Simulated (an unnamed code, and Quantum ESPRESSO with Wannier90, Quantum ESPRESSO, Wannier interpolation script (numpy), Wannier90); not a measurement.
# NbRu in the unnamed code and in Quantum ESPRESSO with Wannier90

Aim: run one cell of NbRu through two programs and see how far the Hall conductivities agree.

Calculated with the unnamed code, and Quantum ESPRESSO with Wannier90; PBE, plane waves, spinors with spin–orbit coupling; Wannier interpolation.

**1. The structure**

The structure is monoclinic, space group C2/m (No. 12). The conventional cell has a = 4.658 Å, b = 3.274 Å, c = 4.237 Å, α = 90.00°, β = 90.20°, γ = 90.00°. Nb has 4 Ru at 2.68 Å and 4 Nb at 2.85 Å nearest. Nearest to Ru lie 4 Nb at 2.68 Å and 4 Ru at 2.85 Å. Farther neighbours are not listed.

Structure file:

```cif
data_structure
_symmetry_space_group_name_H-M 'C2/m'
_symmetry_Int_Tables_number 12
_cell_length_a 4.6579
_cell_length_b 3.2742
_cell_length_c 4.2371
_cell_angle_alpha 90.000
_cell_angle_beta 90.196
_cell_angle_gamma 90.000
_cell_volume 64.62
loop_
_atom_site_label
_atom_site_type_symbol
_atom_site_symmetry_multiplicity
_atom_site_Wyckoff_symbol
_atom_site_fract_x
_atom_site_fract_y
_atom_site_fract_z
_atom_site_occupancy
Nb1 Nb 2 a 0.00000 0.00000 0.00000 1
Ru1 Ru 2 d 0.50000 0.00000 0.50000 1
```

The cell is taken from the Materials Project. The cell comes from a database of computed structures and need not be a phase that has been made.

**2. The state with spin–orbit coupling, the unnamed code**

A spin Hall current needs spin–orbit coupling here, so the states are spinors from the start. The run fixes the density and the energy scale for the windows of the Wannier step. A path through the zone is solved too, as a test for the model.

input.yaml reads:

```yaml
crystal:
  lattice:
    - [2.328933252, -1.637125, 0.0]
    - [2.328933252, 1.637125, 0.0]
    - [-0.0144865691, 0.0, 4.2370870204]
  atoms:
    - { symbol: Nb, position: [0.0, 0.0, 0.0] }
    - { symbol: Ru, position: [0.5, 0.5, 0.5] }
kpoints:
  mp_grid: { grid: [8, 8, 5] }
  band_path:
    path:
      - [0.0, 0.0, 0.0]
      - [-0.3735363265, 0.3735363265, 0.0]
      - [-0.6264636735, -0.3735363265, 0.0]
      - [-0.5, -0.5, 0.0]
      - [0.0, 0.0, 0.0]
      - [-0.5, -0.5, 0.5]
    npoints: 15
scf:
  occupations: { method: fermi_dirac, width: 0.05 }
  n_extra_bands: 25
  max_iter: 120
  lower_state_search: "off"
hamiltonian:
  xc: pbe
  pseudopotentials: { kind: nc_fr }
magnetization:
  noncollinear: true
  spin_orbit: true
basis:
  ecutwfc: 910.0
output:
  write_bands: true
  eigenvalues: true
checkpoint:
  write: ck
```

Run with:

```console
$ dft run input.yaml --threads 4 --pin off --max-ram 9216MiB --backend cpu --events-out ev --progress --plain --runs-dir out
```

Numbers of over 12 decimals in the logs are rounded to 6 here.

The program printed:

```text
Warning: basis.ecutwfc = 910 eV is below the records' recommended 1142.878222 eV, and the density's cutoff is lower with it unless basis.ecutrho_ratio is high enough to keep the records' density cutoff: compare with a run at a higher cutoff
scf.n_extra_bands = 25 over 29 filled bands (N_el = 29.0): the run solves 54 bands
Engine: dft, aarch64-unknown-linux-gnu
Pseudopotentials: kind: nc_fr
[...]
k-point 0: bands = [... 25 lower, 18.5515, 19.5821, 19.5821, 19.9455, 19.9455, 20.8944, 20.8944, 22.7436, ... 21 higher]
  k-point 1: bands = [... 25 lower, 18.6786, 19.3247, 19.3247, 19.8951, 19.8951, 20.1950, 20.1950, 21.8581, ... 21 higher]
  k-point 2: bands = [... 25 lower, 18.8192, 19.0127, 19.0127, 19.3231, 19.3231, 19.8240, 19.8240, 20.3710, ... 21 higher]
  k-point 92: bands = [... 25 lower, 17.8292, 19.4213, 19.4213, 20.6537, 20.6537, 21.4136, 21.4136, 21.9891, ... 21 higher]
[key lines of the parts left out:]
SCF converged after 9 iterations
Magnetization: |M| = 0.0000 μB,  M = (+0.0000, +0.0000, +0.0000) μB
Free energy (F): -4445.432009 eV
Fermi energy:    20.181802 eV
```

It took 24 s on 4 threads of Arm Neoverse V2, shared host; peak memory 0.89 GiB.

This step gave:

```
Fermi energy : 20.18 eV
```

The run, held to time reversal, converged; its Fermi energy lies at 20.18 eV on this program's zero.

The cutoff lies under the one recommended for these potentials, to save time; total energies need not be converged at it.

**3. The Wannier set**

The dense sums are done on a tight-binding model made from this coarse mesh. The frozen window covers the Fermi energy, where the model has to be best; the outer window reaches high to give the trial orbitals states to project on.

Trial orbitals: Nb 5s, Nb 5p, Nb 4d, Ru 5s, Ru 5p and Ru 4d (36 spinor functions). The windows are counted from the Fermi energy of the run before: outer to 38.9 eV above it, frozen to 3.0 eV.

input.yaml, the sections that differ from step 2:

```yaml
kpoints:
  mp_grid: { grid: [8, 8, 5] }
checkpoint:
  read: ck
  post_process_only: true
output:
  wannier:
    kmesh: [5, 5, 3]
    projections:
      - { species: Nb, l: s, shell: 5 }
      - { species: Nb, l: p, shell: 5 }
      - { species: Nb, l: d, shell: 4 }
      - { species: Ru, l: s, shell: 5 }
      - { species: Ru, l: p, shell: 5 }
      - { species: Ru, l: d, shell: 4 }
    seedname: w
    disentanglement: { window: [13.03, 59.11], frozen_window: [13.03, 23.18] }
# crystal, scf, hamiltonian, magnetization, basis: as in step 2
```

The program printed:

```text
[...]
Nb: the file doesn't list 5p, so it is added from the neutral free atom
Ru: the file doesn't list 5p, so it is added from the neutral free atom
[...]
Crystal: 2 atoms, lattice volume = 32.310 Å³
Basis set: ecut = 910 eV, 2007 PW (Γ)
Bands: 54, of which v1, the nominal top of the filled ones, is band 29 counted from 1 (28 counted from 0)
Symmetry: 4 space group operations + 4 with time reversal
[...]
--- Band table (eV; the first three rows and the last of 93) ---
  k-point 0: bands = [... 25 lower, 18.5515, 19.5821, 19.5821, 19.9455, 19.9455, 20.8944, 20.8944, 22.7436, ... 21 higher]
  k-point 1: bands = [... 25 lower, 18.6786, 19.3247, 19.3247, 19.8951, 19.8951, 20.1950, 20.1950, 21.8581, ... 21 higher]
  k-point 2: bands = [... 25 lower, 18.8192, 19.0127, 19.0127, 19.3231, 19.3231, 19.8240, 19.8240, 20.3710, ... 21 higher]
  k-point 92: bands = [... 25 lower, 17.8292, 19.4213, 19.4213, 20.6537, 20.6537, 21.4136, 21.4136, 21.9891, ... 21 higher]
[key lines of the parts left out:]
Magnetization: |M| = 0.0000 μB,  M = (+0.0000, +0.0000, +0.0000) μB
Free energy (F): -4445.432009 eV
Fermi energy:    20.181802 eV
```

Elapsed: 47 s, on 4 threads; peak memory 0.78 GiB; 3 min of CPU time.

The run warns that some states missed the solver's threshold; the test on the path below shows whether that reached the model.

The run wrote the overlaps, projections and energies for the next step.

**4. Sums over the zone**

Now the model is summed over the zone. Several meshes show the convergence; the finer ones use the symmetry of the state to skip equivalent points.

A script picks the subspace from the projections, lowers the spread by a short descent, and takes spin and orbital operators from the orthonormalised projections. Pairs of states closer than 0.02 eV are damped in the spin and orbital sums (the key broadening serves the optics alone). Meshes are rounded to multiples of the Wannier mesh, and the results are averaged over the point group, which imposes its zeros and equalities. The tops of the windows are set anew from the energies on the Wannier mesh. 

berry.in reads:

```
seed = w
model = projections
fermi_energy = 20.18180
temperature = 300
threads = 4
electrons = 13
meshes = 20 20 12  40 40 24  60 60 36
reduce_mesh = true
outer_window = 13.03 56.78
frozen_window = 13.03 23.18
subspace_iterations = 15
spread_steps = 150
start = atomic
broadening = 0.1
bands_file = bands.tsv
path = 0 0 0  -0.37353633 0.37353633 -0  -0.62646367 -0.37353633 0  -0.5 -0.5 0  0 0 0  -0.5 -0.5 0.5
check_window = 1.5
```

Run with:

```console
$ python berry.py berry.in
```

The program printed:

```text
Wannier interpolation of Berry-phase quantities

 bands 84, functions 36, k-points 75 (5 5 3), neighbours 12
 states in the outer window: 60 to 66; frozen: 18 to 24
 subspace: Omega_I = 33.5561 A^2 after 15 iterations; least singular value of the projections 2.76e-02; spread descent 150 steps; share on the trial orbitals 0.9869
 total spread 41.3313 A^2
   n      centre (A)                     spread (A^2)
   1    0.6424   -0.0002    0.6007     1.3264
   2   -0.6390    0.0002   -0.6082     1.3292
   3    0.6508    0.0009   -0.5904     1.3258
   4   -0.6537   -0.0009    0.5920     1.3256
   5   -0.6513   -0.0001    0.5789     1.3206
   6    0.6634    0.0000   -0.5766     1.3173
[...]
sums are averaged over 8 operations of the point group (4 with time reversal)
 Fermi level of the model for 13 electrons at 300 K: 20.1865 eV (+5 meV from the typed one)

 bands on the path within 1.5 eV of the Fermi level: miss against the run's own, r.m.s. 26.2 meV, largest 122 meV (842 levels)
 model ready after 27 s

 anomalous Hall conductivity at the Fermi level (S/cm)
   mesh            T = 0: yz          zx          xy    |  T: yz          zx          xy       seconds   points summed
   20   20   12          0.0         0.0         0.0  |         0.0         0.0         0.0       3.0      4800
   40   40   24          0.0         0.0         0.0  |         0.0         0.0         0.0       7.1     11250
   60   60   36          0.0         0.0         0.0  |         0.0         0.0         0.0      21.9     35700
 mesh 20 20 12: spin Hall z:xy x:yz y:zx      91.4     257.8      -8.9; orbital    4089.6    4948.1    2584.8; Nernst   0.000   0.000   0.000
 mesh 40 40 24: spin Hall z:xy x:yz y:zx     158.4     440.6      16.5; orbital    3885.8    5016.4    2325.4; Nernst   0.000   0.000   0.000
 mesh 60 60 36: spin Hall z:xy x:yz y:zx     128.2     396.8      14.1; orbital    3884.9    4998.9    2360.1; Nernst   0.000   0.000   0.000
 largest part removed by the averaging on the shifted mesh 20 20 12 (noise of model and mesh): ahc 11, shc 33, ohc 347

 at the Fermi level, T = 300 K: states below 13.000, density of states 2.623 /eV a cell
[...]
plasma energies xx yy zz (eV):    6.606    6.752    7.117
[...]
spin Hall conductivity ((hbar/e) S/cm); rows current, columns field
   x         0.0       -0.9        0.0
            13.8        0.0      396.8
             0.0     -436.1        0.0
   y         3.8        0.0      -18.0
             0.0        1.9        0.0
            14.1        0.0        6.5
   z         0.0      128.2        0.0
          -146.8        0.0       -6.3
             0.0       11.7        0.0
 orbital (atom-centred) Hall conductivity ((hbar/e) S/cm); rows current, columns field
   x         0.0       59.0        0.0
            -7.7        0.0     4998.9
             0.0    -4703.1        0.0
   y       -26.9        0.0    -1588.5
             0.0      -12.4        0.0
          2360.1        0.0      -62.2
   z         0.0     3884.9        0.0
         -2688.1        0.0       -6.3
             0.0      -84.1        0.0
[...]
done after 59 s
```

It took 60 s on 4 threads; peak memory 0.53 GiB; 2.8 min of CPU time.

The model follows the run's bands within 1.5 eV of the Fermi energy to 26 meV r.m.s. and 122 meV at worst, inside the 50 and 400 meV that were set as limits.

On the meshes from coarse to fine the spin Hall component z:xy at 300 K reads 91, 158 and 128 (hbar/e) S/cm. The last step changes it by about 24 %, so the sum is not converged.

T = 300 K, mesh [60, 60, 36]. Table of spin Hall conductivity by shift of the Fermi energy, zero at the neutral filling; values in (hbar/e) S/cm:

```
shift of the Fermi energy (eV)   z:xy   x:yz   y:zx
                         -1.50   -215   -612    103
                         -1.35   -258   -317   -279
                         -1.20   -349   -268   -491
                         -1.05   -318   -237   -336
                         -0.95   -269   -192   -284
                         -0.80   -312   -125   -236
                         -0.65   -204   -124   -290
                         -0.50  -64.6  -92.7   -268
                         -0.35    174   -1.9  -84.9
                         -0.20    322    111   52.4
                         -0.05    162    311   33.8
                          0.00    128    397   14.1
                          0.05    108    435    6.5
                          0.20  -17.5    232   25.7
                          0.35   -228    154   90.4
                          0.50   -311    130   73.3
                          0.65   -233    103   17.2
                          0.80    -79    220  -42.3
                          0.95    2.3    106   37.6
                          1.05   22.2   65.2    166
                          1.20   47.8   46.7    273
                          1.35     64   29.3   72.4
                          1.50   58.6   69.9  -75.8
```

**5. The state with spin–orbit coupling, Quantum ESPRESSO**

The second program starts from the same cell.

scf.in reads:

```
&control
  calculation = 'scf', prefix = 'w', outdir = './tmp', pseudo_dir = './pseudo'
/
&system
  ibrav = 0, nat = 2, ntyp = 2
  ecutwfc = 71
  occupations = 'smearing', smearing = 'fd', degauss = 0.003675
  nbnd = 55
  noncolin = .true., lspinorb = .true.
/
&electrons
  conv_thr = 1e-09, mixing_beta = 0.4, mixing_mode = 'TF', electron_maxstep = 100
/
CELL_PARAMETERS angstrom
 2.32893325 -1.63712500 0.00000000
 2.32893325 1.63712500 0.00000000
 -0.01448657 0.00000000 4.23708702
ATOMIC_SPECIES
 Nb 1.0 Nb.upf
 Ru 1.0 Ru.upf
ATOMIC_POSITIONS crystal
 Nb 0.00000000 0.00000000 0.00000000
 Ru 0.50000000 0.50000000 0.50000000
K_POINTS automatic
 10 10 6 0 0 0
```

Run with:

```console
$ OMP_NUM_THREADS=1 mpirun -n 4 pw.x -nk 4 -in scf.in > scf.out
```

The program printed:

```text
[excerpt: banner, timings and solver notes left out]
Program PWSCF v.7.5 starts
     bravais-lattice index     =            0
     lattice parameter (alat)  =       5.3796  a.u.
     unit-cell volume          =     218.0383 (a.u.)^3
     number of atoms/cell      =            2
     number of atomic types    =            2
     number of electrons       =        29.00
     number of Kohn-Sham states=           55
[...]
Called by electrons:
     Called by c_bands:
     Called by *egterg:
     Called by h_psi:
     General routines
     Parallel routines
=------------------------------------------------------------------------------=
   JOB DONE.
=------------------------------------------------------------------------------=
=------------------------------------------------------------------------------=
   JOB DONE.
=------------------------------------------------------------------------------=
[key lines of the parts left out:]
!    total energy              =    -326.73527662 Ry
the Fermi energy is    20.1700 ev
convergence has been achieved in  10 iterations
```

Read from the output:

```yaml
fermi_energy: 20.17 eV
```

The run, held to time reversal, converged; its Fermi energy lies at 20.17 eV on this program's zero.

**6. States on the Wannier mesh**

This interface needs every point of a uniform mesh, without symmetry, and many empty states for the outer window.

nscf.in reads:

```
&control
  calculation = 'nscf', prefix = 'w', outdir = './tmp', pseudo_dir = './pseudo', verbosity = 'low'
/
&system
  ibrav = 0, nat = 2, ntyp = 2
  ecutwfc = 71
  occupations = 'smearing', smearing = 'fd', degauss = 0.003675
  nbnd = 90
  noncolin = .true., lspinorb = .true.
  nosym = .true., noinv = .true.
/
&electrons
  conv_thr = 1e-09, mixing_beta = 0.4, mixing_mode = 'TF', electron_maxstep = 100, diago_full_acc = .true.
/
CELL_PARAMETERS angstrom
 2.32893325 -1.63712500 0.00000000
 2.32893325 1.63712500 0.00000000
 -0.01448657 0.00000000 4.23708702
ATOMIC_SPECIES
 Nb 1.0 Nb.upf
 Ru 1.0 Ru.upf
ATOMIC_POSITIONS crystal
 Nb 0.00000000 0.00000000 0.00000000
 Ru 0.50000000 0.50000000 0.50000000
K_POINTS crystal
75
 0.0000000000 0.0000000000 0.0000000000 0.01333333
 0.0000000000 0.0000000000 0.3333333333 0.01333333
 0.0000000000 0.0000000000 0.6666666667 0.01333333
 ... (the rest of the uniform mesh)
```

Run with:

```console
$ OMP_NUM_THREADS=1 mpirun -n 4 pw.x -nk 4 -in nscf.in > nscf.out
```

The program printed:

```text
[excerpt: banner, timings and solver notes left out]
[banner, memory and clock lines left out]
     bravais-lattice index     =            0
     lattice parameter (alat)  =       5.3796  a.u.
     unit-cell volume          =     218.0383 (a.u.)^3
     number of atoms/cell      =            2
     number of atomic types    =            2
     number of electrons       =        29.00
     number of Kohn-Sham states=           90
     kinetic-energy cutoff     =      71.0000  Ry
     charge density cutoff     =     284.0000  Ry
[...]
43.8871  43.8871  44.9017  44.9017  45.2581  45.2581  46.7632  46.7632
    49.6238  49.6238  50.1254  50.1254  51.3019  51.3019  51.7517  51.7517
    52.7281  52.7281  53.3211  53.3211  54.8349  54.8349  55.5323  55.5323
    55.6449  55.6449  56.8542  56.8542  59.8130  59.8130  61.8025  61.8025
    65.4509  65.4509
     the Fermi energy is    20.2330 ev
     (compare with:    20.1700 eV, computed in scf)
     XML data file, pseudopotentials, collected wavefunctions
```

**7. Overlaps, projections and spin matrices**

Overlaps between neighbouring points give spreads and the position operator; the spin matrices serve the spin current.

pw2wan.in reads:

```
&inputpp
  outdir = './tmp', prefix = 'w', seedname = 'w'
  write_mmn = .true., write_amn = .true., write_spn = .true., spn_formatted = .true.
/
```

Run with:

```console
$ OMP_NUM_THREADS=1 mpirun -n 4 pw2wannier90.x -in pw2wan.in > pw2wannier90.out
```

The program printed:

```text
[excerpt: banner, timings and solver notes left out]
[banner, memory and clock lines left out]
     Reading nscf_save data
     ./tmp/w.save/
     IMPORTANT: XC functional enforced from input :
     Exchange-correlation= PBE
                           (   1   4   3   4   0   0   0)
     Any further DFT definition will be discarded
     Please, verify this is what you really want
     Reading collected, re-writing distributed wavefunctions
      Spin CASE ( non-collinear )
  Wannier mode is: standalone
  -----------------
  *** Reading nnkp
  -----------------
[...]
0.000000    0.000000    0.000000  1  1  1    1.000000
[... cut ...]
  *** Compute  A projections
  Number of local k points =       75
  AMN calculated
  ---------------
  *** Compute  M
  ---------------
  Number of local k points =       75
  MMN calculated
  ------------------
  *** Compute  Spin
  ------------------
  Number of local k points =       75
  SPIN calculated
  *** Orbital terms are not computed
  *** SHC terms are not computed
  ----------------
  *** Write bands
  ----------------
  *** Plot info is not printed
  *** Parity info is not printed
  ------------
  *** Stop pp
  ------------
     Internal routines:
     Internal routines:
```

**8. Wannier90**

Wannier90 first disentangles the subspace, then fixes the gauge.

w.win reads:

```
num_wann = 36
num_bands = 74
exclude_bands = 1-16
dis_win_max = 61.29
dis_froz_max = 23.17
dis_num_iter = 200
dis_conv_tol = 1e-7
dis_mix_ratio = 0.8
num_iter = 200
conv_tol = 1e-6
conv_window = 4
num_print_cycles = 50
guiding_centres = true
spinors = true
spn_formatted = true
write_u_matrices = true
begin projections
f=0.000000,0.000000,0.000000:s;p;d
f=0.500000,0.500000,0.500000:s;p;d
end projections
begin unit_cell_cart
ang
 2.32893325 -1.63712500 0.00000000
 2.32893325 1.63712500 0.00000000
 -0.01448657 0.00000000 4.23708702
end unit_cell_cart
begin atoms_frac
Nb 0.00000000 0.00000000 0.00000000
Ru 0.50000000 0.50000000 0.50000000
end atoms_frac
mp_grid = 5 5 3
begin kpoints
 0.0000000000 0.0000000000 0.0000000000
 0.0000000000 0.0000000000 0.3333333333
 0.0000000000 0.0000000000 0.6666666667
 ... (the rest of the uniform mesh)
end kpoints
```

Run with:

```console
$ OMP_NUM_THREADS=1 mpirun -n 4 wannier90.x w > wannier90.out
```

The program printed:

```text
[excerpt: banners, tables of k-points and intermediate centres left out]
                                    SYSTEM
                                    ------
                              Lattice Vectors (Ang)
                    a_1     2.328933  -1.637125   0.000000
                    a_2     2.328933   1.637125   0.000000
                    a_3    -0.014487   0.000000   4.237087
                   Unit Cell Volume:      32.30995  (Ang^3)
                        Reciprocal-Space Vectors (Ang^-1)
                    b_1     1.348941  -1.918969   0.004612
[...]
 All done: wannier90 exiting
```

Wannier90's subspace iteration was stopped at its cap, which is common practice; the check of the interpolation is the first test of the model.

Read from the output:

| Quantity | Value |
| --- | --- |
| gauge-invariant spread | 31.47 Å² |
| diagonal spread | 0.006577 Å² |
| off-diagonal spread | 5.937 Å² |
| total spread | 37.42 Å² |

Interpolated by postw90 (geninterp) along a path through the zone, the model misses the run's bands near the Fermi energy by 19 meV r.m.s. (66 meV at most).

(Continued in part 2 of 2.)

[Logs and program files are shortened in this print: banners, set-up blocks, solver, clock and traceback lines can be left out without a mark of their own.]

[Logs are printed without paths, hosts, clocks, repeated set-up lines and the standing remarks that a program may print on its own settings, such as how far it seeks lower states.]

[Hosts, paths, dates, database ids (printed as entryN), source tags and the programs' standing remarks are cut or masked in the printed files.]

[Where a cell is said to come from a database of computed structures, the database is the Materials Project.]

[Lattice constants of own cells that a recipe calls measured were typed without a cited source.]
